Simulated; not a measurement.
## Computing U for Gd in GdSi2Rh2

Aim: a Hubbard U for Gd in GdSi2Rh2 from linear response.

Program: an electronic-structure code. Level of theory: functionals named at each step; plane waves, U on orthogonalised atomic orbitals unless named otherwise, collinear spin, no spin–orbit coupling. Results are calculated unless marked as measured.

Report form: the programs' logs are mostly left out.

**1. The structure**

It takes space group I4/mmm (No. 139, tetragonal). Conventional cell: a = 4.054 Å, b = 4.054 Å, c = 10.013 Å, α = 90.00°, β = 90.00°, γ = 90.00°. Nearest to Gd lie 10 Si at 3.12 to 3.77 Å and 8 Rh at 3.22 Å. Si has 4 Rh at 2.39 Å and 1 Si at 2.47 Å and 5 Gd at 3.12 to 3.77 Å nearest. Nearest to Rh lie 4 Si at 2.39 Å and 4 Rh at 2.87 Å and 4 Gd at 3.22 Å. Farther neighbours are not listed.

Coordinates:

```cif
data_structure
_symmetry_space_group_name_H-M 'I4/mmm'
_symmetry_Int_Tables_number 139
_cell_length_a 4.0542
_cell_length_b 4.0542
_cell_length_c 10.0127
_cell_angle_alpha 90.000
_cell_angle_beta 90.000
_cell_angle_gamma 90.000
_cell_volume 164.58
loop_
_atom_site_label
_atom_site_type_symbol
_atom_site_symmetry_multiplicity
_atom_site_Wyckoff_symbol
_atom_site_fract_x
_atom_site_fract_y
_atom_site_fract_z
_atom_site_occupancy
Gd1 Gd 2 a 0.00000 0.00000 0.00000 1
Si1 Si 4 e 0.50000 0.50000 0.12313 1
Rh1 Rh 4 d 0.00000 0.50000 0.25000 1
```

The cell comes from a database of computed structures, and need not be the one that the compound takes in experiment.

**2. Choosing the state**

The response depends on the magnetic state, so a state is chosen first, with a typed U.

2 starts were run under PBE with U = 6.12 eV on Gd f, ortho-atomic projectors; the lowest per atom is taken, and its run is shown. Energies are taken at zero occupation width.

File input.yaml:

```yaml
crystal:
  lattice:
    - [-2.02712119, 2.02712119, 5.00636848]
    - [2.02712119, -2.02712119, 5.00636848]
    - [4.05424238, 4.05424238, -10.01273696]
  atoms:
    - { symbol: Gd, position: [0.0, 0.0, 0.0], spin: 7.0 }
    - { symbol: Gd, position: [0.0, 0.0, 0.5], spin: -7.0 }
    - { symbol: Si, position: [0.62313372, 0.62313372, 0.0] }
    - { symbol: Si, position: [0.62313372, 0.62313372, 0.5] }
    - { symbol: Si, position: [0.37686628, 0.37686628, 0.0] }
    - { symbol: Si, position: [0.37686628, 0.37686628, 0.5] }
    - { symbol: Rh, position: [0.75, 0.25, 0.25] }
    - { symbol: Rh, position: [0.75, 0.25, 0.75] }
    - { symbol: Rh, position: [0.25, 0.75, 0.25] }
    - { symbol: Rh, position: [0.25, 0.75, 0.75] }
magnetization:
  spin_polarized: true
kpoints:
  mp_grid: { grid: [10, 10, 5] }
hamiltonian:
  xc: pbe
  hubbard:
    sites: [{ species: Gd, l: f, u_eff: 6.12 }]
    projectors: ortho-atomic
scf:
  occupations: { method: fermi_dirac, width: 0.1 }
output:
  eigenvalues: true
  write_density: true
  write_potential: true
  elf: true
  volumetric_format: npy
```

Command:

```sh
$ dft run input.yaml --threads 4 --pin off --max-ram 8192MiB --backend cpu --events-out ev --progress --plain --runs-dir out
```

The job ended after 55 s (4 threads of Arm Neoverse V1, shared host; peak memory 2.2 GiB; 3.6 min of CPU time).

```tsv
start	atoms	final state	energy (meV an atom)
parallel +	5	ferromagnetic	1.4
compensated q=(0,0,1/2) +−	10	antiferromagnetic	0.0
```

Spin moment in the sphere by atom:

```tsv
atom	spin moment in the sphere (μB)
Gd1	7.11
Gd2	-7.11
Si3	0.00
Si4	0.00
Si5	0.00
Si6	0.00
Rh7	0.00
Rh8	0.00
Rh9	0.00
Rh10	0.00
```

Spin density of the compensated q=(0,0,1/2) +− start:

Spin density in the ab plane at fractional z = 0.000, with atoms of Gd and Si within 0.2 Å of it.

Values in e/Å³, 16 rows by 16 columns, each cell a mean:
```
11  7  1  0  0  0  0  0  0  0  0  0  0  0  1  5
 3  3  1  0  0  0  0  0  0  0  0  0  0  0  0  1
 0  0  0  0  0  0  0  0  0  0  0  0  0  0  0  0
 0  0  0  0  0  0  0  0  0  0  0  0  0  0  0  0
 0  0  0  0  0  0  0  0  0  0  0  0  0  0  0  0
 0  0  0  0  0  0  0  0  0  0  0  0  0  0  0  0
 0  0  0  0  0  0  0  0  0  0  0  0  0  0  0  0
 0  0  0  0  0  0  0  0  0  0  0  0  0  0  0  0
 0  0  0  0  0  0  0  0  0  0  0  0  0  0  0  0
 0  0  0  0  0  0  0  0  0  0  0  0  0  0  0  0
 0  0  0  0  0  0  0  0  0  0  0  0  0  0  0  0
 0  0  0  0  0  0  0  0  0  0  0  0  0  0  0  0
 0  0  0  0  0  0  0  0  0  0  0  0  0  0  0  0
 0  0  0  0  0  0  0  0  0  0  0  0  0  0  1  1
 4  1  0  0  0  0  0  0  0  0  0  0  0  0  3  7
12  4  0  0  0  0  0  0  0  0  0  0  0  0  3 11
```
Columns run along a (5.8 Å), rows up along b (5.8 Å). Atoms in or near the plane, at fractional coordinates: Gd at (0.00, 0.00), Si at (0.62, 0.62), Si at (0.38, 0.38).

**3. PBE**

A run without U, to see what the plain functional makes of this start.

input.yaml, as its differences from that of step 2:

```diff
@@ -6,4 +6,4 @@
   atoms:
-    - { symbol: Gd, position: [0.0, 0.0, 0.0], spin: 7.0 }
-    - { symbol: Gd, position: [0.0, 0.0, 0.5], spin: -7.0 }
+    - { symbol: Gd, position: [0.0, 0.0, 0.0], spin: 7.8 }
+    - { symbol: Gd, position: [0.0, 0.0, 0.5], spin: -7.8 }
     - { symbol: Si, position: [0.62313372, 0.62313372, 0.0] }
@@ -19,8 +19,5 @@
 kpoints:
-  mp_grid: { grid: [10, 10, 5] }
+  mp_grid: { grid: [9, 9, 9] }
 hamiltonian:
   xc: pbe
-  hubbard:
-    sites: [{ species: Gd, l: f, u_eff: 6.12 }]
-    projectors: ortho-atomic
 scf:
@@ -29,5 +26 @@
   eigenvalues: true
-  write_density: true
-  write_potential: true
-  elf: true
-  volumetric_format: npy
```

It took 72 s on 4 threads; peak memory 2.1 GiB; 4.7 min of CPU time.

This step gave:

```
magnetization  : 0 μB
final state    : antiferromagnetic
largest moment : 6.988 μB
```

**4. PBE, one cell**

The cheapest recipe shifts the site in the one cell.

input.yaml, as its differences from that of step 3:

```diff
@@ -19,5 +19,8 @@
 kpoints:
-  mp_grid: { grid: [9, 9, 9] }
+  mp_grid: { grid: [7, 7, 7] }
 hamiltonian:
   xc: pbe
+  hubbard:
+    sites: [{ species: Gd, l: f, u_eff: linear-response }]
+    projectors: ortho-atomic
 scf:
```

It took 2.9 min on 4 threads; peak memory 2.1 GiB; 11 min of CPU time.

Site by site:

```tsv
site	electrons	χ₀ (1/eV)	χ (1/eV)	U (eV)
Gd1	7.127	-0.1788	-0.1003	4.38
Gd2	7.127	-0.1788	-0.1003	4.38
```

For Gd1 the on-site elements alone give 1/χ₀ − 1/χ = 4.38 eV, the inverses of the full matrices 4.37 eV, and the program reports 4.38 eV, after an interpolation towards a dense mesh that it makes on unshifted meshes and on single cells of several shells. The state, moments and gap printed next belong to the closing SCF at this U.

Read from the output:

```yaml
magnetization: 0 μB
final_state: antiferromagnetic
largest_moment: 7.096 μB
```

U on Gd is 4.38 eV. All images of the site are shifted together here, so the value is not converged.

**5. PBE, q-mesh 2×2×1**

A mesh of wavevectors stands for a supercell in which the shifted site is farther from its images.

input.yaml, as its differences from that of step 4:

```diff
@@ -19,3 +19,3 @@
 kpoints:
-  mp_grid: { grid: [7, 7, 7] }
+  mp_grid: { grid: [10, 10, 5] }
 hamiltonian:
@@ -25,2 +25,3 @@
     projectors: ortho-atomic
+    lr: { qmesh: [2, 2, 1] }
 scf:
```

Elapsed: 21 min, on 4 threads; peak memory 5.9 GiB; 84 min of CPU time.

Bare and screened response, and U:

```tsv
site	electrons	χ₀ (1/eV)	χ (1/eV)	U (eV)
Gd1	7.127	-0.1823	-0.1001	4.50
Gd2	7.127	-0.1823	-0.1001	4.50
```

For Gd1 the on-site elements alone give 1/χ₀ − 1/χ = 4.50 eV, the inverses of the full matrices 4.50 eV, and the program reports 4.50 eV. The state, moments and gap printed next belong to the closing SCF at this U.

This step gave:

```yaml
magnetization: 0 μB
final_state: antiferromagnetic
largest_moment: 7.098 μB
```

U on Gd is 4.50 eV here against 4.38 eV (+3 %) in the run that differs in the way the response is sampled and in its k-mesh (PBE, one cell), at 7.4 times its CPU time.

**6. PBE, one cell**

This input is changed on purpose, to see how the response run answers a poor choice.

input.yaml, as its differences from that of step 5:

```diff
@@ -19,3 +19,3 @@
 kpoints:
-  mp_grid: { grid: [10, 10, 5] }
+  mp_grid: { grid: [10, 10, 10] }
 hamiltonian:
@@ -25,5 +25,6 @@
     projectors: ortho-atomic
-    lr: { qmesh: [2, 2, 1] }
+    lr: { d_alpha: 2.0 }
 scf:
   occupations: { method: fermi_dirac, width: 0.1 }
+  max_iter: 100
 output:
```

Elapsed: 27 min, on 4 threads; peak memory 4.9 GiB.

The run was stopped unfinished when the time set aside for it ran out, so what it printed is not taken as a result. The fault in the input: a perturbation far outside the linear range.

**7. Comparison**

```tsv
run	k-mesh	state of the response	U(Gd) (eV)	largest moment at that U (μB)	CPU time
PBE	9×9×9	-	0	6.99	4.7 min
PBE, one cell	7×7×7	chosen order	4.38	7.10	11 min
PBE, q-mesh 2×2×1	10×10×5	chosen order	4.50	7.10	84 min
```

**8. What came out**

```json
{
 "U(Gd), one-shot value on the finest mesh": "4.50 eV",
 "range of U(Gd) over these recipes": "4.38 to 4.50 eV"
}
```

In words: Linear response puts U for Gd in GdSi2Rh2 at 4.5 eV (PBE, q-mesh 2×2×1), and the recipes tried spread from 4.4 to 4.5 eV. The cheapest one-shot value (PBE, one cell) is 4.38 eV and that on the finest mesh (PBE, q-mesh 2×2×1) 4.50 eV, -3 % apart, at 7.4 times the CPU time. The magnetic states on which the responses were measured: chosen order; 2 starts finished among the 2 run to choose the order.

[Logs and program files are shortened in this print: banners, set-up blocks, solver, clock and traceback lines can be left out without a mark of their own.]

[Logs are printed without paths, hosts, clocks, repeated set-up lines and the standing remarks that a program may print on its own settings, such as how far it seeks lower states.]

[Hosts, paths, dates, database ids (printed as entryN), source tags and the programs' standing remarks are cut or masked in the printed files.]

[Where a cell is said to come from a database of computed structures, the database is the Materials Project.]
